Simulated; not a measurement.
# EuS: which magnetic order is lowest

Wanted: the moments of EuS and the energy of each order that was tried.

Main program and level: unnamed code; PBE with U = 6 eV on Eu f; plane-wave spin-polarised DFT, collinear, PAW, self-consistent single point; PAW set soft_1.

The database entry behind the starting cell differs from later determinations by our own check (0.1 to 0.3 % short, probably kX units), so it need not match the best structure at ambient conditions.

**1. Starting point**

It takes space group Fm-3m (No. 225, cubic). Conventional cell: a = 5.957 Å, b = 5.957 Å, c = 5.957 Å, α = 90.00°, β = 90.00°, γ = 90.00°. Nearest to Eu lie 6 S at 2.98 Å. Nearest to S lie 6 Eu at 2.98 Å. Farther neighbours and most contacts between anions are not listed.

**2. Run 1 (ferro +)**

The first start has every moment pointing the same way.

Contents of input.yaml:

```yaml
crystal:
  lattice:
    - [0.0, 2.9785, 2.9785]
    - [2.9785, 0.0, 2.9785]
    - [2.9785, 2.9785, 0.0]
  atoms:
    - { symbol: Eu, position: [0.0, 0.0, 0.0], spin: 7.0 }
    - { symbol: S, position: [0.5, 0.5, 0.5] }
magnetization:
  spin_polarized: true
kpoints:
  mp_grid: { grid: [8, 8, 8] }
hamiltonian:
  xc: pbe
  hubbard:
    sites: [{ species: Eu, l: f, u_eff: 6.0 }]
    projectors: ortho-atomic
  pseudopotentials: { kind: paw, paw: { folder: soft_1 } }
scf:
  occupations: { method: fermi_dirac, width: 0.05 }
  lower_state_search: "off"
checkpoint:
  write: ground.run
  compress: false
  write_wavefunctions: false
  write_every: 100000
output:
  write_density: true
  write_potential: true
  elf: true
  volumetric_format: npy
```

Started as:

```sh
> dft run input.yaml --threads 4 --pin off --max-ram 8192MiB --backend cpu --events-out ev --progress --plain --runs-dir out
```

Numbers of over 12 decimals in the logs are rounded to 6 here.

Log:

```text
Engine: dft, aarch64-unknown-linux-gnu
Pseudopotentials: kind: paw
Pseudopotential: Eu, paw, valence charge 17, recommended cutoff 420 eV (normal), soft_1/Eu.paw
Pseudopotential: S, paw, valence charge 6, recommended cutoff 420 eV (normal), soft_1/S.paw
Functional definition: PBE
  parameter kappa = 0.804
  parameter beta = 0.066725
  exchange = pbe_x(kappa = kappa, mu = beta*pi^2/3)
  correlation = pbe_c(beta = beta)
Crystal: 2 atoms, lattice volume = 52.847 Å³
Basis set: ecut = 420 eV, 1037 PW (Γ)
Bands: 19, of which v1, the nominal top of the filled ones, is band 12 counted from 1 (11 counted from 0)
Symmetry: 48 space group operations
Space group: Fm-3m (ITA 225), of the structure as read, at distance tolerance 3.8e-5 Å
Magnetic group: BNS 225.116 (UNI 1618), of the structure as read, at distance tolerance 3.8e-5 Å
k-points: 29 of 512
Non-local potential: Eu, projectors of the file, l = 0: 3, l = 1: 2, l = 2: 2, l = 3: 3
Non-local potential: S, projectors of the file, l = 0: 2, l = 1: 2, l = 2: 1
PAW form: soft (Blöchl's): semilocal exchange-correlation on the pseudo side does not see the compensation charge
PAW one-centre angular grid: Eu, 590 points (default); XC on 64 Gauss nodes
PAW one-centre angular grid: S, 110 points (default); XC on 64 Gauss nodes
Initial density: superposition of atomic densities (chi_scale 0.1, normalization cell)
Starting moments: Σ|m| = 7 μB on 1 of 2 sites
Initial wavefunctions: pseudopotential atomic-orbital guess
Functional: x = pbe(κ = 0.804, μ = 0.219515), c = pbe(β = 0.066725)
SCF iter   1: F=—  HF=-9671.083611 eV  |F-HF|=—  |Δ(HF+E_count)|=         —  Δρ=2.54e-1 (↑2.54e-1 ↓1.88e-1)  dr2=2.80e0  dr2_m=2.35e1  M=7.000 μB ∫|m|=7.274 μB  β_m=1.00  ethr=3.10e-3  ⟨swp⟩=6.5  Hψ=5990  notcnv=0
preconditioner: auto → none  [insulator: Δε(μ)=1.486 eV  Ē_g=13.251 eV  σ=0.050 eV  W_gap=1.00  n_scr=14 (ndim 8)  ℏωp=23.4 eV  f_vac=0.000  D(μ)=0.00/eV (n_scr^D=0)  ε∞_Penn≈4.1]
SCF iter   2: F=—  HF=-9665.268253 eV  |F-HF|=—  |Δ(HF+E_count)|=    5.82e0  Δρ=3.35e-2 (↑3.35e-2 ↓1.83e-2)  dr2=3.22e-1  dr2_m=2.75e-1  M=7.000 μB ∫|m|=7.177 μB  β_m=1.00  ethr=3.10e-3  ⟨swp⟩=3.6  Hψ=3178  notcnv=0  defer=101
SCF iter   3: F=—  HF=-9667.666930 eV  |F-HF|=—  |Δ(HF+E_count)|=    2.40e0  Δρ=9.11e-3 (↑9.11e-3 ↓4.69e-3)  dr2=5.81e-2  dr2_m=6.25e-3  M=7.000 μB ∫|m|=7.160 μB  β_m=1.00  ethr=1.40e-3  ⟨swp⟩=3.5  Hψ=2524  notcnv=0  defer=101
SCF iter   4: F=—  HF=-9670.401778 eV  |F-HF|=—  |Δ(HF+E_count)|=    2.73e0  Δρ=4.59e-3 (↑3.61e-3 ↓4.59e-3)  dr2=1.40e-2  dr2_m=3.52e-3  M=7.000 μB ∫|m|=7.149 μB  β_m=0.30  ethr=2.52e-4  ⟨swp⟩=3.3  Hψ=2407  notcnv=0  defer=102
SCF iter   5: F=—  HF=-9671.706773 eV  |F-HF|=—  |Δ(HF+E_count)|=    1.30e0  Δρ=4.15e-3 (↑4.15e-3 ↓3.88e-3)  dr2=8.43e-4  dr2_m=7.65e-3  M=7.000 μB ∫|m|=7.140 μB  β_m=0.30  ethr=6.09e-5  ⟨swp⟩=3.5  Hψ=2346  notcnv=0  defer=104
Mixer restart at iter 5: flushing history
spin-set hold released at iteration 5 (site moments contracting): the magnetisation degrees of freedom join the quasi-Newton model from the next iteration; the mixer history was flushed
SCF iter   6: F=—  HF=-9672.315762 eV  |F-HF|=—  |Δ(HF+E_count)|=   6.09e-1  Δρ=4.40e-3 (↑2.30e-3 ↓4.40e-3)  dr2=1.48e-3  dr2_m=5.33e-3  M=7.000 μB ∫|m|=7.139 μB  β_m=0.65  ethr=3.67e-6  ⟨swp⟩=3.0  Hψ=2701  notcnv=0  defer=100
SCF iter   7: F=—  HF=-9673.023975 eV  |F-HF|=—  |Δ(HF+E_count)|=   7.08e-1  Δρ=1.07e-2 (↑1.07e-2 ↓1.36e-3)  dr2=6.08e-2  dr2_m=1.37e-2  M=7.000 μB ∫|m|=7.127 μB  β_m=0.47  ethr=3.67e-6  ⟨swp⟩=5.2  Hψ=3683  notcnv=0  defer=100
SCF iter   8: F=—  HF=-9672.998535 eV  |F-HF|=—  |Δ(HF+E_count)|=   2.54e-2  Δρ=2.12e-3 (↑2.12e-3 ↓1.37e-3)  dr2=3.93e-4  dr2_m=1.45e-3  M=7.000 μB ∫|m|=7.134 μB  β_m=0.71  ethr=3.67e-6  ⟨swp⟩=4.0  Hψ=2994  notcnv=0  defer=101
SCF iter   9: F=—  HF=-9672.999811 eV  |F-HF|=—  |Δ(HF+E_count)|=   1.28e-3  Δρ=7.50e-4 (↑7.50e-4 ↓4.34e-4)  dr2=1.24e-4  dr2_m=1.62e-4  M=7.000 μB ∫|m|=7.135 μB  β_m=0.86  ethr=1.71e-6  ⟨swp⟩=2.4  Hψ=2082  notcnv=0  defer=99
SCF iter  10: F=—  HF=-9672.999883 eV  |F-HF|=—  |Δ(HF+E_count)|=   7.18e-5  Δρ=1.98e-4 (↑1.98e-4 ↓1.50e-4)  dr2=8.98e-5  dr2_m=2.70e-6  M=7.000 μB ∫|m|=7.136 μB  β_m=0.65  ethr=5.38e-7  ⟨swp⟩=2.1  Hψ=1804  notcnv=0  defer=99
SCF iter  11: F=—  HF=-9672.999853 eV  |F-HF|=—  |Δ(HF+E_count)|=   3.01e-5  Δρ=2.41e-5 (↑1.45e-5 ↓2.41e-5)  dr2=8.30e-8  dr2_m=7.28e-8  M=7.000 μB ∫|m|=7.136 μB  β_m=0.81  ethr=4.35e-10  ⟨swp⟩=9.1  Hψ=7156  notcnv=0
SCF iter  12: F=-9672.999853 eV  HF=-9672.999853 eV  |F-HF|=9.86e-10  |Δ(HF+E_count)|=   9.57e-8  Δρ=2.15e-6 (↑2.00e-6 ↓2.15e-6)  dr2=1.14e-9  dr2_m=1.79e-9  M=7.000 μB ∫|m|=7.136 μB  ethr=3.61e-10  ⟨swp⟩=3.7  Hψ=2983  notcnv=0
SCF 1 converged in 12 iterations: F = -9672.999853 eV  dr2 = 1.14e-9
  greatest PAW one-centre occupation: 1.001 electrons in one spin orbital (limit 2), on the Eu atom at site 0 (counted from 0), in its partial waves of l = 0
SCF converged after 12 iterations
Magnetization: 7.0000 μB (15.0000 up, 8.0000 down)
Absolute magnetization: 7.1356 μB (∫|ρ↑−ρ↓|, with the PAW one-centre terms)
Spin contamination: 0.0100 ħ² per cell (⟨S²⟩ above its minimum at these occupations)
Per-site moments (μB) at R_I (Å): [(6.870070, 1.22863125), (-0.064458, 1.22863125)]
Free energy (F): -9672.999853 eV
Harris-Foulkes:  -9672.999853 eV  (|F-HF|=9.86e-10)
Internal energy: -9672.999840 eV  (E = F + TS)
E sigma→0 (E₀):  -9672.999846 eV
Entropy (-TS):   -0.000013 eV (-0.006 meV/atom)
Fermi energy:    9.265377 eV
--- Per-component energies (eV) ---
  E_band       = -19.302289
  E_kinetic    = 398.634708
  E_local      = -2312.239875  (includes V_loc(G=0)·N_el)
  E_nonlocal   = 716.442127
  E_hartree    = 908.012809
  E_xc         = -236.085462
  E_vxc        = -254.587333  (∫ρ·V_xc dr)
  E_hubbard    = 0.169847  (on-site DFT+U / exact-exchange correction)
  E_vhub       = -20.566144  (the Hubbard potential's part of the band-sum identity)
  E_paw        = -7078.289310  (= ΣΔE_a)
  E_vpaw       = -363.010343  (= ΣTr[D̂ρ^β])
  E_aug_tail   = -0.000000  (compensation charges beyond the density's cutoff)
  E_ewald      = -2069.644683
  E_smearing   = -0.000013  (= −TS)
  E_closure    = 0.000000  (closes the sum)
  Σ components = -9672.999853   (vs F -9672.999853, Δ=0.00e0)
--- Band table (eV; the first three rows and the last of 58) ---
  k-point 0 ↑: bands = [... 8 lower, 7.8430, 8.0342, 8.0342, 8.0342, 8.9682, 8.9682, 8.9682, 11.1940, ... 3 higher]
  k-point 1 ↑: bands = [... 8 lower, 7.8531, 8.0099, 8.0099, 8.0351, 8.5926, 8.7065, 8.7065, 11.4932, ... 3 higher]
  k-point 2 ↑: bands = [... 8 lower, 7.8762, 7.9581, 7.9581, 8.0369, 8.2182, 8.3032, 8.3032, 11.8172, ... 3 higher]
  k-point 28 ↓: bands = [... 8 lower, 12.6588, 12.6588, 14.6828, 15.2635, 16.4355, 18.2152, 18.2152, 18.4393, ... 3 higher]
Occupation matrices written to <dir>
```

Wall time 2.8 s (4 threads of Arm Neoverse N1, shared host); peak memory 0.33 GiB.

Site moment by atom:

```csv
atom,site moment (μB)
Eu1,6.87
S2,-0.06
```

The run ends ferromagnetic, with moments up to 6.87 μB.

Spin density in the ac plane of the conventional cell at fractional y = 0.000, with atoms of Eu and S within 0.2 Å of it.

Values in e/Å³, 9 rows by 16 columns, each cell a mean:
```
 6  2  0  0  0  0  0  0  0  0  0  0  0  0  1  5
 0  0  0  0  0  0  0  0  0  0  0  0  0  0  0  0
 0  0  0  0  0  0  0  0  0  0  0  0  0  0  0  0
 0  0  0  0  0  0  0  2  3  1  0  0  0  0  0  0
 0  0  0  0  0  0  2  9 12  4  0  0  0  0  0  0
 0  0  0  0  0  0  0  1  1  0  0  0  0  0  0  0
 0  0  0  0  0  0  0  0  0  0  0  0  0  0  0  0
 0  0  0  0  0  0  0  0  0  0  0  0  0  0  0  0
10  3  0  0  0  0  0  0  0  0  0  0  0  0  1  7
```
Columns run along a (6.0 Å), rows up along c (6.0 Å), edges of the conventional cell, whose origin can differ from the input's. Atoms in or near the plane, at fractional coordinates: Eu at (0.00, 0.00), Eu at (0.50, 0.50), S at (0.50, 0.00), S at (0.00, 0.50).

Valence density in the ac plane of the conventional cell at fractional y = 0.000, with atoms of Eu and S within 0.2 Å of it. It is the smooth field of the valence electrons, not physical close to the nuclei.

Ten steps, logarithmic in the rise over the least value, from '0' (0 e/Å³) to '9' (16 e/Å³), each cell a mean:
```
97521234334311368
75310134443211246
43100012332100123
11000001111000011
11000001110000011
32100013432100123
44310135764201234
34321257986311343
24321258997411343
44321247875311244
33210124553100133
22100012221000012
11000001110000001
22100012221000012
54210123333100135
86421234444211357
98521234234311479
```
Columns run along a (6.0 Å), rows up along c (6.0 Å), edges of the conventional cell, whose origin can differ from the input's. Atoms in or near the plane, at fractional coordinates: Eu at (0.00, 0.00), Eu at (0.50, 0.50), S at (0.50, 0.00), S at (0.00, 0.50).

ELF in the ac plane of the conventional cell at fractional y = 0.000, with atoms of Eu and S within 0.2 Å of it. It is the smooth field of the valence electrons, not physical close to the nuclei.

Ten even steps from '0' (0.05) to '9' (0.85), each cell a mean:
```
37732796139941684
88611799899940478
65201589999720146
11000234544200001
44310001110000244
99851025653102799
89971168887304999
16972377358514993
05972386038615981
58971278678514996
99961147876203899
87630012331002577
22100011221100112
32000367777510013
87401699999830267
68722798569941587
16832895018941683
```
Columns run along a (6.0 Å), rows up along c (6.0 Å), edges of the conventional cell, whose origin can differ from the input's. Atoms in or near the plane, at fractional coordinates: Eu at (0.00, 0.00), Eu at (0.50, 0.50), S at (0.50, 0.00), S at (0.00, 0.50).

**3. Order 2, typed as antiferro q=(0,1/2,1/2) +−**

Wavevectors q are in fractions of the reciprocal vectors of the first cell as typed.

Now an order with opposed moments, at the same cutoff and smearing.

This order needs a doubled cell of 4 atoms.

input.yaml, the sections that differ from step 2:

```yaml
crystal:
  lattice:
    - [0.0, 2.9785, 2.9785]
    - [5.957, 0.0, 5.957]
    - [5.957, 2.9785, 2.9785]
  atoms:
    - { symbol: Eu, position: [0.0, 0.0, 0.0], spin: 7.0 }
    - { symbol: Eu, position: [0.0, 0.5, 0.0], spin: -7.0 }
    - { symbol: S, position: [0.5, 0.0, 0.5] }
    - { symbol: S, position: [0.5, 0.5, 0.5] }
kpoints:
  mp_grid: { grid: [8, 4, 8] }
# magnetization, hamiltonian, scf, checkpoint: as in step 2
# output: removed
```

Log:

```text
basis.fft_grid_basis auto: the FFT boxes are laid along the combinations [[1, 0, 0], [0, 1, -1], [-1, 0, 1]] of the cell's own vectors, 4.212, 4.212 and 5.957 Å long. The dense box has 30×30×40 points. Along the cell's own vectors, as sized, it would have 30×60×50, 2.50 times as many. basis.fft_grid_basis: typed keeps the cell's own vectors: state it where this run's energies or levels are differenced outside the engine with another run's, or held beside a run that keeps those vectors.
[...]
Crystal: 4 atoms, lattice volume = 105.695 Å³
Basis set: ecut = 420 eV, 2071 PW (Γ), FFT grids on a1, a2−a3, −a1+a3
Bands: 36, of which v1, the nominal top of the filled ones, is band 23 counted from 1 (22 counted from 0)
Symmetry: 16 space group operations
[...]
k-points: 39 of 256
[...]
Starting moments: Σ|m| = 14 μB on 2 of 4 sites
Starting magnetic order: antiferromagnet; a translation exchanges its spin sublattices: spin-degenerate at every k-point
[...]
SCF iter   1: F=—  HF=-19342.354031 eV  |F-HF|=—  |Δ(HF+E_count)|=         —  Δρ=2.24e-1 (↑2.24e-1 ↓2.24e-1)  dr2=5.65e0  dr2_m=4.71e1  M=0.000 μB ∫|m|=14.346 μB  β_m=1.00  ethr=3.10e-3  ⟨swp⟩=6.3  Hψ=6832  notcnv=0  defer=8
[...]
spin=Collinear: Resta preconditioning applied to the charge; magnetization (m = ρ↑ − ρ↓) channel mixes plain (no charge-response kernel on spin).
SCF iter   2: F=—  HF=-19329.377835 eV  |F-HF|=—  |Δ(HF+E_count)|=    1.30e1  Δρ=3.40e-2 (↑3.40e-2 ↓3.40e-2)  dr2=1.54e0  dr2_m=8.03e-1  M=0.000 μB ∫|m|=14.183 μB  β_m=1.00  ethr=3.10e-3  ⟨swp⟩=3.5  Hψ=4018  notcnv=0  defer=256
[...]
SCF iter  12: F=—  HF=-19345.971214 eV  |F-HF|=—  |Δ(HF+E_count)|=   1.37e-2  Δρ=1.70e-4 (↑1.70e-4 ↓1.70e-4)  dr2=7.82e-6  dr2_m=2.58e-5  M=0.000 μB ∫|m|=14.102 μB  β_m=0.30  ethr=2.17e-10  ⟨swp⟩=20.4  Hψ=11670  notcnv=0
[...]
spin-set hold released at iteration 12 (settled: charge residual and site-moment steps within their bounds): the magnetisation degrees of freedom join the quasi-Newton model from the next iteration; the mixer history was flushed
SCF iter  13: F=—  HF=-19345.978112 eV  |F-HF|=—  |Δ(HF+E_count)|=   6.90e-3  Δρ=1.81e-4 (↑1.81e-4 ↓1.81e-4)  dr2=5.25e-6  dr2_m=3.00e-5  M=0.000 μB ∫|m|=14.102 μB  β_m=0.65  ethr=3.31e-10  ⟨swp⟩=3.7  Hψ=3016  notcnv=0
[...]
SCF iter  17: F=-19345.985159 eV  HF=-19345.985159 eV  |F-HF|=3.00e-8  |Δ(HF+E_count)|=   1.60e-7  Δρ=3.38e-6 (↑3.38e-6 ↓3.38e-6)  dr2=3.82e-10  dr2_m=1.09e-8  M=0.000 μB ∫|m|=14.102 μB  ethr=2.98e-12  ⟨swp⟩=4.0  Hψ=4174  notcnv=0
SCF 1 converged in 17 iterations: F = -19345.985159 eV  dr2 = 3.82e-10
[...]
SCF converged after 17 iterations
Magnetization: 0.0000 μB (23.0000 up, 23.0000 down)
Absolute magnetization: 14.1012 μB (∫|ρ↑−ρ↓|, with the PAW one-centre terms)
[...]
Per-site moments (μB) at R_I (Å): [(6.863844, 1.228631), (-6.863844, 1.22863125), (0.023082, 1.22863125), (-0.023082, 1.228631)]
Free energy (F): -19345.985159 eV
[...]
Internal energy: -19345.985158 eV  (E = F + TS)
E sigma→0 (E₀):  -19345.985159 eV
Entropy (-TS):   -0.000001 eV (-0.000 meV/atom)
Fermi energy:    9.279346 eV
[...]
Occupation matrices written to <dir>
```

It took 8.4 s on 4 threads; peak memory 0.57 GiB; 32 s of CPU time.

Site moment by atom:

| atom | site moment (μB) |
| --- | --- |
| Eu1 | 6.86 |
| Eu2 | -6.86 |
| S3 | 0.02 |
| S4 | -0.02 |

The run ends antiferromagnetic, with moments up to 6.86 μB, 3.64 meV an atom above the first run in free energy.

**4. Start 3: antiferro q=(0,0,1/2) +−**

A self-consistent run from these starting moments shows which magnetic state they lead to.

The cell is doubled to 4 atoms to hold this order.

This run holds the same structure in another cell (b 8.424 → 4.212 Å, c 7.296 → 8.424 Å, α 30.0 → 60.0°, β 54.7 → 60.0°).

input.yaml, the sections that differ from step 3:

```yaml
crystal:
  lattice:
    - [0.0, 2.9785, 2.9785]
    - [2.9785, 0.0, 2.9785]
    - [5.957, 5.957, 0.0]
  atoms:
    - { symbol: Eu, position: [0.0, 0.0, 0.0], spin: 7.0 }
    - { symbol: Eu, position: [0.0, 0.0, 0.5], spin: -7.0 }
    - { symbol: S, position: [0.5, 0.5, 0.25] }
    - { symbol: S, position: [0.5, 0.5, 0.75] }
kpoints:
  mp_grid: { grid: [8, 8, 4] }
# magnetization, hamiltonian, scf, checkpoint: as in step 3
```

Log:

```text
[...]
Crystal: 4 atoms, lattice volume = 105.695 Å³
Basis set: ecut = 420 eV, 2093 PW (Γ)
Bands: 36, of which v1, the nominal top of the filled ones, is band 23 counted from 1 (22 counted from 0)
Symmetry: 12 space group operations
[...]
k-points: 35 of 256
[...]
Starting moments: Σ|m| = 14 μB on 2 of 4 sites
[...]
Per-site moments (μB) at R_I (Å): [(6.870753, 1.228631), (-6.870753, 1.22863125), (1.5660226252028215e-17, 1.22863125), (-3.863043610102954e-17, 1.228631)]
Free energy (F): -19345.990558 eV
[...]
Internal energy: -19345.990557 eV  (E = F + TS)
E sigma→0 (E₀):  -19345.990558 eV
Entropy (-TS):   -0.000000 eV (-0.000 meV/atom)
Fermi energy:    9.235447 eV
[...]
Occupation matrices written to <dir>
[key lines of the parts left out:]
SCF converged after 12 iterations
Magnetization: 0.0000 μB (23.0000 up, 23.0000 down)
```

Run time: 5.5 s. Hardware: 4 threads; peak memory 0.56 GiB.

Site moment by atom:

```
atom  site moment (μB)
 Eu1              6.87
 Eu2             -6.87
  S3              0.00
  S4              0.00
```

The run ends antiferromagnetic, with moments up to 6.87 μB, 2.29 meV an atom above the first run in free energy.

**5. Ranking**

Lowest of the starts tried; no proof of the ground state. Ranking, by row:

```csv
typed order,final state,order kept,energy over the lowest (meV an atom),energy (meV a magnetic atom),largest moment (μB),net moment (μB a cell),atoms
ferro +,ferromagnetic,yes,0,0,6.87,7,2
"antiferro q=(0,0,1/2) +-",antiferromagnetic,yes,2.287,4.574,6.871,0,4
"antiferro q=(0,1/2,1/2) +-",antiferromagnetic,yes,3.637,7.273,6.864,0,4
```

**6. Check by the couplings**

Couplings from a run on the lowest state (constrained moments), the nearest shells, then any above a tenth of the largest J:

```
 pair  distance (Å)  mean J (meV)  range within the shell (meV)
Eu–Eu          4.21         0.505                             0
Eu–Eu          5.96       -0.0916                             0
Eu–Eu          7.30       0.00112                             0
Eu–Eu          8.42       0.00780                             0
Eu–Eu          9.42       0.00166                             0
Eu–Eu         10.32        4.0e-5                             0
```

With E = −Σ J e·e over ordered pairs, summed pair by pair out to 11.14 Å, the orders cost (meV a magnetic atom):

```csv
typed order,self-consistent,from the couplings
ferro +,0.0,0.0
"antiferro q=(0,0,1/2) +-",4.6,5.0
"antiferro q=(0,1/2,1/2) +-",7.3,8.2
```

**7. Results**

- lowest state found: ferromagnetic (typed ferro +)
- largest site moment in that state: 6.87 μB
- net moment a cell in that state: 7 μB
- next state: antiferromagnetic, 4.57 meV a magnetic atom higher

In words: Of the runs that finished, the ferromagnetic state from the start «ferro +» lies lowest, with moments up to 6.87 μB, 4.6 meV a magnetic atom below the next, an antiferromagnetic state. The moments on Eu change by no more than 1 % between the orders, so they keep their size. The couplings rank the orders as the self-consistent runs do; the largest miss is 0.897 meV, on an order at 7.27 meV.

To bear in mind: Only 3 distinct collinear end states were compared; further patterns, canted and longer-period orders are not in the ranking. The cell is a database entry; whether it is the phase that this substance takes at low temperature was not checked, so the results belong to this structure alone. The program's own search for lower states was off in the run that this rests on. The 4f shell is half filled, so it carries no orbital moment to first order.

[Logs and program files are shortened in this print: banners, set-up blocks, solver, clock and traceback lines can be left out without a mark of their own.]

[Logs are printed without paths, hosts, clocks, repeated set-up lines and the standing remarks that a program may print on its own settings, such as how far it seeks lower states.]

[Hosts, paths, dates, database ids (printed as entryN), source tags and the programs' standing remarks are cut or masked in the printed files.]

[Where a cell is said to come from a database of computed structures, the database is the Materials Project.]
